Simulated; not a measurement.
## Na_i (8-fold void) in Na2MoO4 (Fd-3m), charge +1

Aim: the structure, spin and electronic states of Na_i (8-fold void) in Na2MoO4 (Fd-3m) with charge +1. The model is a cell of 56 host atoms with 1 Na put in.

Main program and level: unnamed code; plane-wave PAW DFT, PBEsol; relaxation and single points of a defect supercell at fixed charge in a uniform background.

### 1. The starting structure

The cell holds 57 atoms: 17 Na, 8 Mo and 32 O. Its edges and angles: a = 9.086 Å, b = 9.086 Å, c = 9.086 Å, α = 90.0°, β = 90.0°, γ = 90.0°. It derives from Na2MoO4 (space group Fd-3m). Nearest the centre at fractional (0.000, 1.000, 0.000): Na57 at 0.00 Å, Na1 at 1.97 Å, Na15 at 1.97 Å, Na6 at 1.97 Å, Na12 at 1.97 Å, O46 at 2.16 Å, O41 at 2.16 Å, O55 at 2.16 Å. The cell carries charge +1.

Known beforehand: the electronic dielectric constant, 2.94, and the static one, 6.43, from a response run on this crystal (DFPT, PBEsol) at that run's own cell.

The cell's shortest repeat is 9.1 Å.

### 2. Relaxation, PBEsol

Random displacements of about 0.05 Å break the site symmetry at the start, so that the relaxation can reach a distorted minimum if there is one. Forces are taken at one point at (¼, ¼, ¼). The cell holds 1 electron fewer than the neutral one, with a uniform background that keeps it neutral on the whole.

qp1.relax/input.yaml reads:

```yaml
crystal:
  lattice:
    - [9.08573038, 0.0, 0.0]
    - [0.0, 9.08573038, 0.0]
    - [0.0, 0.0, 9.08573038]
  atoms:
    - { symbol: Na, position: [0.125, 0.125, 0.125] }
    - { symbol: Na, position: [0.125, 0.625, 0.625] }
    - { symbol: Na, position: [0.625, 0.125, 0.625] }
    - { symbol: Na, position: [0.625, 0.625, 0.125] }
    - { symbol: Na, position: [0.125, 0.375, 0.375] }
    - { symbol: Na, position: [0.125, 0.875, 0.875] }
    - { symbol: Na, position: [0.625, 0.375, 0.875] }
    - { symbol: Na, position: [0.625, 0.875, 0.375] }
    - { symbol: Na, position: [0.375, 0.375, 0.125] }
    - { symbol: Na, position: [0.375, 0.875, 0.625] }
    - { symbol: Na, position: [0.875, 0.375, 0.625] }
    - { symbol: Na, position: [0.875, 0.875, 0.125] }
    - { symbol: Na, position: [0.375, 0.125, 0.375] }
    - { symbol: Na, position: [0.375, 0.625, 0.875] }
    - { symbol: Na, position: [0.875, 0.125, 0.875] }
    - { symbol: Na, position: [0.875, 0.625, 0.375] }
    - { symbol: Mo, position: [0.0, 0.0, 0.5] }
    - { symbol: Mo, position: [0.0, 0.5, 0.0] }
    - { symbol: Mo, position: [0.5, 0.0, 0.0] }
    - { symbol: Mo, position: [0.5, 0.5, 0.5] }
    - { symbol: Mo, position: [0.25, 0.25, 0.75] }
    - { symbol: Mo, position: [0.25, 0.75, 0.25] }
    - { symbol: Mo, position: [0.75, 0.25, 0.25] }
    - { symbol: Mo, position: [0.75, 0.75, 0.75] }
    - { symbol: O, position: [0.36275759, 0.36275759, 0.86275759] }
    - { symbol: O, position: [0.36275759, 0.86275759, 0.36275759] }
    - { symbol: O, position: [0.86275759, 0.36275759, 0.36275759] }
    - { symbol: O, position: [0.86275759, 0.86275759, 0.86275759] }
    - { symbol: O, position: [0.38724241, 0.11275759, 0.11275759] }
    - { symbol: O, position: [0.38724241, 0.61275759, 0.61275759] }
    - { symbol: O, position: [0.88724241, 0.11275759, 0.61275759] }
    - { symbol: O, position: [0.88724241, 0.61275759, 0.11275759] }
    - { symbol: O, position: [0.11275759, 0.11275759, 0.38724241] }
    - { symbol: O, position: [0.11275759, 0.61275759, 0.88724241] }
    - { symbol: O, position: [0.61275759, 0.11275759, 0.88724241] }
    - { symbol: O, position: [0.61275759, 0.61275759, 0.38724241] }
    - { symbol: O, position: [0.11275759, 0.38724241, 0.11275759] }
    - { symbol: O, position: [0.11275759, 0.88724241, 0.61275759] }
    - { symbol: O, position: [0.61275759, 0.38724241, 0.61275759] }
    - { symbol: O, position: [0.61275759, 0.88724241, 0.11275759] }
    - { symbol: O, position: [0.13724241, 0.13724241, 0.86275759] }
    - { symbol: O, position: [0.13724241, 0.63724241, 0.36275759] }
    - { symbol: O, position: [0.63724241, 0.13724241, 0.36275759] }
    - { symbol: O, position: [0.63724241, 0.63724241, 0.86275759] }
    - { symbol: O, position: [0.13724241, 0.36275759, 0.63724241] }
    - { symbol: O, position: [0.13724241, 0.86275759, 0.13724241] }
    - { symbol: O, position: [0.63724241, 0.36275759, 0.13724241] }
    - { symbol: O, position: [0.63724241, 0.86275759, 0.63724241] }
    - { symbol: O, position: [0.38724241, 0.38724241, 0.38724241] }
    - { symbol: O, position: [0.38724241, 0.88724241, 0.88724241] }
    - { symbol: O, position: [0.88724241, 0.38724241, 0.88724241] }
    - { symbol: O, position: [0.88724241, 0.88724241, 0.38724241] }
    - { symbol: O, position: [0.36275759, 0.13724241, 0.63724241] }
    - { symbol: O, position: [0.36275759, 0.63724241, 0.13724241] }
    - { symbol: O, position: [0.86275759, 0.13724241, 0.13724241] }
    - { symbol: O, position: [0.86275759, 0.63724241, 0.63724241] }
  supercell: [1, 1, 1]
  defects: [{ interstitial: { symbol: Na, position: [0.0, 1.0, 0.0] } }]
total_charge: 1
basis:
  ecutwfc: 420
  xc_grid: 2
hamiltonian:
  xc: pbesol
kpoints:
  mp_grid: { grid: [1, 1, 1], shift: [0.25, 0.25, 0.25] }
scf:
  occupations: { method: fixed }
  max_iter: 60
output:
  forces: true
  charged_corrections: { epsilon: 2.94, static_epsilon: 6.43 }
relax:
  f_tol: 0.02
  max_steps: 80
  random_displacement: { amplitude: 0.05, seed: 6313 }
checkpoint:
  write: "../qp1.relax.run"
  compress: false
  write_wavefunctions: true
  write_every: 100000
```

Launch:

```
$ dft run input.yaml --threads 4 --pin off --max-ram 7536MiB --backend cpu --events-out ev --progress --plain --runs-dir out
```

Numbers of over 12 decimals in the logs are rounded to 6 here.

The program printed:

```text
[... repeated set-up lines and file paths are left out, and long positions are rounded to six places ...]
Engine: dft, aarch64-unknown-linux-gnu
Pseudopotentials: kind: paw
Pseudopotential: Na, paw, valence charge 9, recommended cutoff 420 eV (normal), Na.paw
Pseudopotential: Mo, paw, valence charge 14, recommended cutoff 420 eV (normal), Mo.paw
Pseudopotential: O, paw, valence charge 6, recommended cutoff 420 eV (normal), O.paw
Functional definition: PBEsol
  exchange = pbesol_x
  correlation = pbesol_c
Crystal: 57 atoms, lattice volume = 750.032 Å³
Basis set: ecut = 420 eV, 14771 PW (Γ), exchange–correlation on 128×128×128 points (8 copies of the dense FFT grid, shifted against one another)
Bands: 285, of which v1, the nominal top of the filled ones, is band 228 counted from 1 (227 counted from 0)
Symmetry: 1 space group operations
k-points: 1
Non-local potential: Na, projectors of the file, l = 0: 3, l = 1: 2, l = 2: 1
Non-local potential: Mo, projectors of the file, l = 0: 3, l = 1: 2, l = 2: 2, l = 3: 1
Non-local potential: O, projectors of the file, l = 0: 2, l = 1: 2, l = 2: 1
PAW form: soft (Blöchl's): semilocal exchange-correlation on the pseudo side does not see the compensation charge
PAW frozen core: Na, regenerated for the run's functional, and the local potential with it (the file was generated under x = pbe(κ = 0.804, μ = 0.219515), c = pbe(β = 0.066725))
PAW frozen core: Mo, regenerated for the run's functional, and the local potential with it (the file was generated under x = pbe(κ = 0.804, μ = 0.219515), c = pbe(β = 0.066725))
PAW frozen core: O, regenerated for the run's functional, and the local potential with it (the file was generated under x = pbe(κ = 0.804, μ = 0.219515), c = pbe(β = 0.066725))
PAW one-centre angular grid: Na, 110 points (default); XC on 64 Gauss nodes
PAW one-centre angular grid: Mo, 590 points (default); XC on 64 Gauss nodes
PAW one-centre angular grid: O, 110 points (default); XC on 64 Gauss nodes
Initial density: superposition of atomic densities (neutral atoms scaled as one to the charged cell's electrons: chi_scale 0, normalization atom), corrected by the library's trained network
Initial wavefunctions: pseudopotential atomic-orbital guess
Functional: x = pbesol(κ = 0.804, μ = 0.123457), c = pbesol(β = 0.046)
SCF iter   1: F=—  HF=-84119.555936 eV  |F-HF|=—  |Δ(HF+E_count)|=         —  Δρ=6.44e-1  dr2=1.77e4  ethr=1.77e-3  ⟨swp⟩=20.0  Hψ=3576  notcnv=0  defer=56
preconditioner: auto → Resta (q_TF=auto, 2.511 Å⁻¹)  ε∞=3.1  [insulator: Δε(μ)=0.074 eV  Ē_g=15.526 eV  n_scr=202 (ndim 8)  ℏωp=22.3 eV  f_vac=0.159  ε∞_Penn≈3.1  vacuum switching on, ρ_ref=1.7e-2 e/Å³]
SCF iter   2: F=—  HF=-83803.460594 eV  |F-HF|=—  |Δ(HF+E_count)|=    3.16e2  Δρ=7.38e-1  dr2=1.39e4  ethr=1.77e-3  ⟨swp⟩=25.0  Hψ=4328  notcnv=0  defer=53
SCF iter   3: F=—  HF=-82398.963516 eV  |F-HF|=—  |Δ(HF+E_count)|=    1.40e3  Δρ=2.87e-1  dr2=8.97e2  ethr=1.77e-3  ⟨swp⟩=19.0  Hψ=2920  notcnv=0  defer=53
SCF iter   4: F=—  HF=-82293.750881 eV  |F-HF|=—  |Δ(HF+E_count)|=    1.05e2  Δρ=1.37e-1  dr2=1.51e2  ethr=1.77e-3  ⟨swp⟩=11.0  Hψ=1269  notcnv=0  defer=55
SCF iter   5: F=—  HF=-82259.508168 eV  |F-HF|=—  |Δ(HF+E_count)|=    3.42e1  Δρ=6.36e-2  dr2=2.68e1  ethr=1.77e-3  ⟨swp⟩=7.0  Hψ=665  notcnv=0  defer=57
SCF iter   6: F=—  HF=-82255.002204 eV  |F-HF|=—  |Δ(HF+E_count)|=    4.51e0  Δρ=3.32e-2  dr2=9.49e0  ethr=1.77e-3  ⟨swp⟩=5.0  Hψ=540  notcnv=0  defer=57
SCF iter   7: F=—  HF=-82254.392026 eV  |F-HF|=—  |Δ(HF+E_count)|=   6.10e-1  Δρ=1.93e-2  dr2=3.18e0  ethr=1.77e-3  ⟨swp⟩=5.0  Hψ=489  notcnv=0  defer=56
SCF iter   8: F=—  HF=-82254.044963 eV  |F-HF|=—  |Δ(HF+E_count)|=   3.47e-1  Δρ=7.28e-3  dr2=4.84e-1  ethr=6.98e-4  ⟨swp⟩=5.0  Hψ=352  notcnv=0  defer=57
SCF iter   9: F=—  HF=-82254.019127 eV  |F-HF|=—  |Δ(HF+E_count)|=   2.58e-2  Δρ=3.48e-3  dr2=1.11e-1  ethr=1.06e-4  ⟨swp⟩=5.0  Hψ=538  notcnv=0  defer=57
SCF iter  10: F=—  HF=-82254.008838 eV  |F-HF|=—  |Δ(HF+E_count)|=   1.03e-2  Δρ=1.69e-3  dr2=2.87e-2  ethr=2.43e-5  ⟨swp⟩=5.0  Hψ=350  notcnv=0  defer=57
SCF iter  11: F=—  HF=-82254.005492 eV  |F-HF|=—  |Δ(HF+E_count)|=   3.35e-3  Δρ=7.35e-4  dr2=6.84e-3  ethr=6.29e-6  ⟨swp⟩=5.0  Hψ=444  notcnv=0  defer=57
SCF iter  12: F=—  HF=-82254.012104 eV  |F-HF|=—  |Δ(HF+E_count)|=   6.61e-3  Δρ=3.77e-4  dr2=1.32e-3  ethr=1.50e-6  ⟨swp⟩=5.0  Hψ=399  notcnv=0  defer=57
SCF iter  13: F=—  HF=-82254.011934 eV  |F-HF|=—  |Δ(HF+E_count)|=   1.70e-4  Δρ=2.11e-4  dr2=4.47e-4  ethr=2.90e-7  ⟨swp⟩=5.0  Hψ=428  notcnv=0  defer=57
SCF iter  14: F=—  HF=-82254.011865 eV  |F-HF|=—  |Δ(HF+E_count)|=   6.97e-5  Δρ=7.84e-5  dr2=7.43e-5  ethr=9.81e-8  ⟨swp⟩=4.0  Hψ=339  notcnv=0  defer=57
SCF iter  15: F=—  HF=-82254.011855 eV  |F-HF|=—  |Δ(HF+E_count)|=   9.64e-6  Δρ=5.11e-5  dr2=2.18e-5  ethr=1.63e-8  ⟨swp⟩=4.0  Hψ=419  notcnv=0  defer=57
SCF iter  16: F=-82254.011851 eV  HF=-82254.011852 eV  |F-HF|=1.03e-6  |Δ(HF+E_count)|=   2.68e-6  Δρ=1.85e-5  dr2=2.50e-6  ethr=2.19e-9  ⟨swp⟩=7.0  Hψ=1500  notcnv=0
SCF 1 converged in 16 iterations: F = -82254.011851 eV  dr2 = 2.50e-6
  greatest PAW one-centre occupation: 1.002 electrons in one spin orbital (limit 2), on the Na atom at site 11 (counted from 0), in its partial waves of l = 1
relax step   1: F+E_penalty+E_count = -82254.01185126 eV  Δ(F+E_penalty+E_count) = +0.000e0 eV  max|allowed force component| = 3.606e0 eV/Å  Δτ_max = 0.0000 Å  (16 SCF iters, dr2 threshold 1.00e-5 eV, accepted)
[... the SCF cycles and remarks between the steps are left out from here to the last step ...]
relax step   2: F+E_penalty+E_count = -82256.03542154 eV  Δ(F+E_penalty+E_count) = -2.024e0 eV  max|allowed force component| = 1.383e0 eV/Å  Δτ_max = 0.1141 Å  (7 SCF iters, dr2 threshold 1.00e-4 eV, accepted)
relax step   3: F+E_penalty+E_count = -82257.00121809 eV  Δ(F+E_penalty+E_count) = -9.658e-1 eV  max|allowed force component| = 4.421e-1 eV/Å  Δτ_max = 0.2000 Å  (7 SCF iters, dr2 threshold 1.00e-4 eV, accepted)
relax step   4: F+E_penalty+E_count = -82257.15681687 eV  Δ(F+E_penalty+E_count) = -1.556e-1 eV  max|allowed force component| = 1.727e-2 eV/Å  Δτ_max = 0.1205 Å  (7 SCF iters, dr2 threshold 2.00e-5 eV, accepted)
iter 1 solved again at ethr=1.50e-9 eV; its pass at ethr=3.10e-3 eV (dr2=6.86e-6 eV) is discarded
SCF iter   1: F=—  HF=-82257.151633 eV  |F-HF|=—  |Δ(HF+E_count)|=         —  Δρ=3.01e-5  dr2=6.90e-6  ethr=1.50e-9  ⟨swp⟩=1.0  Hψ=689  notcnv=0  defer=41
SCF iter   2: F=—  HF=-82257.156816 eV  |F-HF|=—  |Δ(HF+E_count)|=   5.18e-3  Δρ=1.97e-5  dr2=3.43e-6  ethr=1.50e-9  ⟨swp⟩=2.0  Hψ=463  notcnv=0  defer=41
SCF iter   3: F=—  HF=-82257.156818 eV  |F-HF|=—  |Δ(HF+E_count)|=   1.20e-6  Δρ=1.12e-5  dr2=1.41e-6  ethr=7.52e-10  ⟨swp⟩=2.0  Hψ=340  notcnv=0  defer=41
SCF iter   4: F=—  HF=-82257.156818 eV  |F-HF|=—  |Δ(HF+E_count)|=   7.88e-7  Δρ=1.29e-5  dr2=1.48e-6  ethr=3.10e-10  ⟨swp⟩=2.0  Hψ=464  notcnv=0  defer=41
SCF iter   5: F=-82257.156818 eV  HF=-82257.156818 eV  |F-HF|=5.84e-9  |Δ(HF+E_count)|=   2.22e-7  Δρ=3.90e-6  dr2=6.88e-8  ethr=2.19e-11  ⟨swp⟩=2.0  Hψ=886  notcnv=0
SCF 5 converged in 5 iterations: F = -82257.156818 eV  dr2 = 6.88e-8
relax step   5: F+E_penalty+E_count = -82257.15681826 eV  Δ(F+E_penalty+E_count) = -1.386e-6 eV  max|allowed force component| = 1.669e-2 eV/Å  Δτ_max = 0.0000 Å  (5 SCF iters, accepted)
NSCF: frozen V_eff on 1 k-points
the band table was solved once a step of the walk had ended and its energy, with any forces and stress, was formed, with the checks that follow a solve (1119 applications of the Hamiltonian). They found nothing against the state; [...]
SCF converged after 5 iterations
Free energy (F): -82257.156818 eV
Harris-Foulkes:  -82257.156818 eV  (|F-HF|=5.84e-9)
Internal energy: -82257.156818 eV  (E = F + TS)
E sigma→0 (E₀):  -82257.156818 eV
Fermi energy:    4.334566 eV
--- Per-component energies (eV) ---
  E_band       = -5670.019566
  E_kinetic    = 11138.736597
  E_local      = -42617.107017  (includes V_loc(G=0)·N_el)
  E_nonlocal   = 4657.349354
  E_hartree    = 14867.615272
  E_xc         = -4424.562685
  E_vxc        = -5636.951019  (∫ρ·V_xc dr)
  E_paw        = -34320.132221  (= ΣΔE_a)
  E_vpaw       = -2947.374466  (= ΣTr[D̂ρ^β])
  E_aug_tail   = 0.080236  (compensation charges beyond the density's cutoff)
  E_ewald      = -31562.869757
  E_core_change = 3.733402  (= ΣΔE_core)
  E_smearing   = -0.000000  (= −TS)
  E_closure    = -0.000000  (closes the sum)
  E_deformation_potential = 14.272951  (in the stress; not in F)
  Σ components = -82257.156818   (vs F -82257.156818, Δ=0.00e0)
--- Forces (eV/Å), atoms counted from 1 ---
  atom   1  Na     0.01668950     0.01314040     0.01322078
  atom   2  Na     0.00062105    -0.00192564    -0.00124188
  [... 3 atoms left out ...]
  atom   6  Na     0.01009920    -0.01307765    -0.01226615
  [... 5 atoms left out ...]
  atom  12  Na    -0.01014828    -0.01404433     0.00839898
  [... 2 atoms left out ...]
  atom  15  Na    -0.01531562     0.01194366    -0.01558881
  [... 12 atoms left out ...]
  atom  28  O     -0.00066972    -0.00051179    -0.00015145
  [... 8 atoms left out ...]
  atom  37  O      0.00281020    -0.00132925     0.00362841
  [... 3 atoms left out ...]
  atom  41  O     -0.00139507     0.00054680    -0.00153934
  [... 4 atoms left out ...]
  atom  46  O     -0.00145917    -0.00142135    -0.00146188
  [... 8 atoms left out ...]
  atom  55  O      0.00001753    -0.00215157    -0.00097006
  [... 1 atom left out ...]
  atom  57  Na     0.00060449     0.00600981     0.00385639
  max |Σ_I F_I| component: 5.61e-5 eV/Å
--- Charged-cell corrections in eV (Makov–Payne, q = +1.000 e, ε = 6.430) ---
  F (periodic)     = -82257.156818  (uncorrected; the corrections below are reported, never added to it)
  E_corr1          = +0.349668  (monopole, q²α_M/2εL)
  F Makov-Payne    = -82256.807150  (F + E_corr1; no measured alignment; for a localised charge, not one spread in a band: unchecked)
  no potential alignment in this run, which stands beside a crystal: run the host's input off dft write-host-input, and read the two finished runs by dft place-levels (neither reads a slab, a wire or a sheet, whose cell leaves a vacuum)
--- Band table (eV) ---
  k-point 0: bands = ["-55.8138", "-55.8107", "-55.8084", "-55.8062", [... 277 left out ...] "14.4876", "14.4947", "14.6339", "14.6345"]
--- Relaxed structure (5 steps of the walk, 5 accepted, 0 SCFs on fresh bases) ---
  F+E_penalty+E_count = -82257.15681826 eV   max|allowed force component| = 1.669e-2 eV/Å
  atoms:
    - { symbol: Na, position: [0.148116, 0.149177, 0.149476] }
    - { symbol: Na, position: [0.126257, 0.621424, 0.621931] }
    [... 3 atoms left out ...]
    - { symbol: Na, position: [0.149547, 0.851588, 0.851901] }
    [... 5 atoms left out ...]
    - { symbol: Na, position: [0.851112, 0.852158, 0.150202] }
    [... 2 atoms left out ...]
    - { symbol: Na, position: [0.851549, 0.149514, 0.852699] }
    [... 12 atoms left out ...]
    - { symbol: O, position: [0.864069, 0.864273, 0.864744] }
    [... 8 atoms left out ...]
    - { symbol: O, position: [0.113911, 0.390423, 0.114715] }
    [... 3 atoms left out ...]
    - { symbol: O, position: [0.135861, 0.135923, 0.865078] }
    [... 4 atoms left out ...]
    - { symbol: O, position: [0.136071, 0.864438, 0.136723] }
    [... 8 atoms left out ...]
    - { symbol: O, position: [0.864684, 0.135763, 0.136187] }
    [... 1 atom left out ...]
    - { symbol: Na, position: [0.000223, -0.000674, 0.000311] }
```

The job ended after 57 s (4 threads of Arm Neoverse V2, shared host; peak memory 1.5 GiB; 3.6 min of CPU time).

The steps of the relaxation:

```csv
step,energy less that of the first step (eV),largest force component (eV/Å)
1,0.0000,3.6062
2,-2.0236,1.3827
3,-2.9894,0.4421
4,-3.1450,0.0173
5,-3.1450,0.0167
```

The atoms that moved most (Å, from the sites as typed, ahead of the random displacement, the mean shift of all atoms taken out):

```csv
atom,dx,dy,dz,length
Na6,0.221,-0.215,-0.217,0.377
Na12,-0.219,-0.210,0.222,0.376
Na15,-0.215,0.220,-0.210,0.372
Na1,0.208,0.217,0.215,0.370
Na8,-0.037,-0.012,0.037,0.053
Na5,0.013,0.036,0.037,0.053
Na14,0.036,-0.037,-0.011,0.053
Na7,-0.036,0.036,-0.012,0.053
```

The largest force component ends at 0.0167 eV/Å, within the tolerance of 0.02 eV/Å. The energy fell by 3.14 eV, counted from the randomly displaced start.

Neighbours of Na57 at the end:

```csv
atom,distance (Å)
O28,2.134
O46,2.136
O41,2.137
O55,2.139
Na6,2.337
Na12,2.341
Na15,2.342
Na1,2.344
```

(Continued in part 2 of 2.)

[Logs are printed without paths, hosts, clocks, repeated set-up lines and the standing remarks that a program may print on its own settings, such as how far it seeks lower states.]

[Hosts, paths, dates, database ids (printed as entryN), source tags and the programs' standing remarks are cut or masked in the printed files.]

[A defect's name tells the site on which it was built; relaxed atoms can leave that site.]

[For some hosts the program warned that the k-mesh of the response run may be too coarse for force constants and the static dielectric constant; such warnings are not shown here.]
